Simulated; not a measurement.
The system is Mn3Sn, space group P6_3/mmc.

```
Mn Sn
1.0
    11.34000    0.00000    0.00000
     2.83500    4.91036    0.00000
     0.00000    0.00000    4.53000
Mn Sn
12 4
Direct
  0.08350 0.66600 0.25000
  0.58350 0.66600 0.25000
  0.66700 0.83300 0.75000
  0.16700 0.83300 0.75000
  0.08350 0.16700 0.25000
  0.58350 0.16700 0.25000
  0.91650 0.33400 0.75000
  0.41650 0.33400 0.75000
  0.33300 0.16700 0.25000
  0.83300 0.16700 0.25000
  0.91650 0.83300 0.75000
  0.41650 0.83300 0.75000
  0.83333 0.66667 0.25000
  0.33333 0.66667 0.25000
  0.16667 0.33333 0.75000
  0.66667 0.33333 0.75000
```

Level of theory: PBE; plane-wave spin-polarised DFT, collinear, default PAW files, self-consistent single point. Settings: cutoff 420 eV, 4×8×8 k-mesh, Fermi-Dirac occupations, smearing width 0.1 eV, search for lower states off, initial order antiferro q=(1/2,1/2,0) +-+-+--+-+-+, supercell matrix ([2, 0, 0], [1, 1, 0], [0, 0, 1]), start orbitals atoms, starting moments on Mn, summing to 0 μB. Functional: PBE. The cell is a database entry; whether it is the phase that this substance takes at low temperature was not checked, so the results belong to this structure alone. The program's own search for lower states was off in the run that this rests on.

Question: What does the calculation give for the site moment?

Opposed moments of equal size cancel, so the cell has no net moment. Symmetry leaves 3 kinds of site among the 16 atoms, and equivalent atoms carry values of equal size. Of the site moment by atom, the largest in size is 3.17 μB, on Mn3.

Site moment by atom:

```csv
atom,site moment (μB)
Mn1,2.93
Mn2,-2.93
Mn3,3.17
Mn4,-3.17
Mn5,2.93
Mn6,-2.93
Mn7,-2.93
Mn8,2.93
Mn9,-3.17
Mn10,3.17
Mn11,-2.93
Mn12,2.93
Sn13,0.01
Sn14,-0.01
Sn15,-0.01
Sn16,0.01
```

Cost of the run (SCF, PBE, spin-polarised, Mn3Sn, 16 atoms, k-mesh 4×8×8, cutoff 420 eV): 72 s of wall time on 4 threads of Arm Neoverse V1, shared host.

[Logs and program files are shortened in this print: banners, set-up blocks, solver, clock and traceback lines can be left out without a mark of their own.]

[Logs are printed without paths, hosts, clocks, repeated set-up lines and the standing remarks that a program may print on its own settings, such as how far it seeks lower states.]

[Hosts, paths, dates, database ids (printed as entryN), source tags and the programs' standing remarks are cut or masked in the printed files.]

[Where a cell is said to come from a database of computed structures, the database is the Materials Project.]
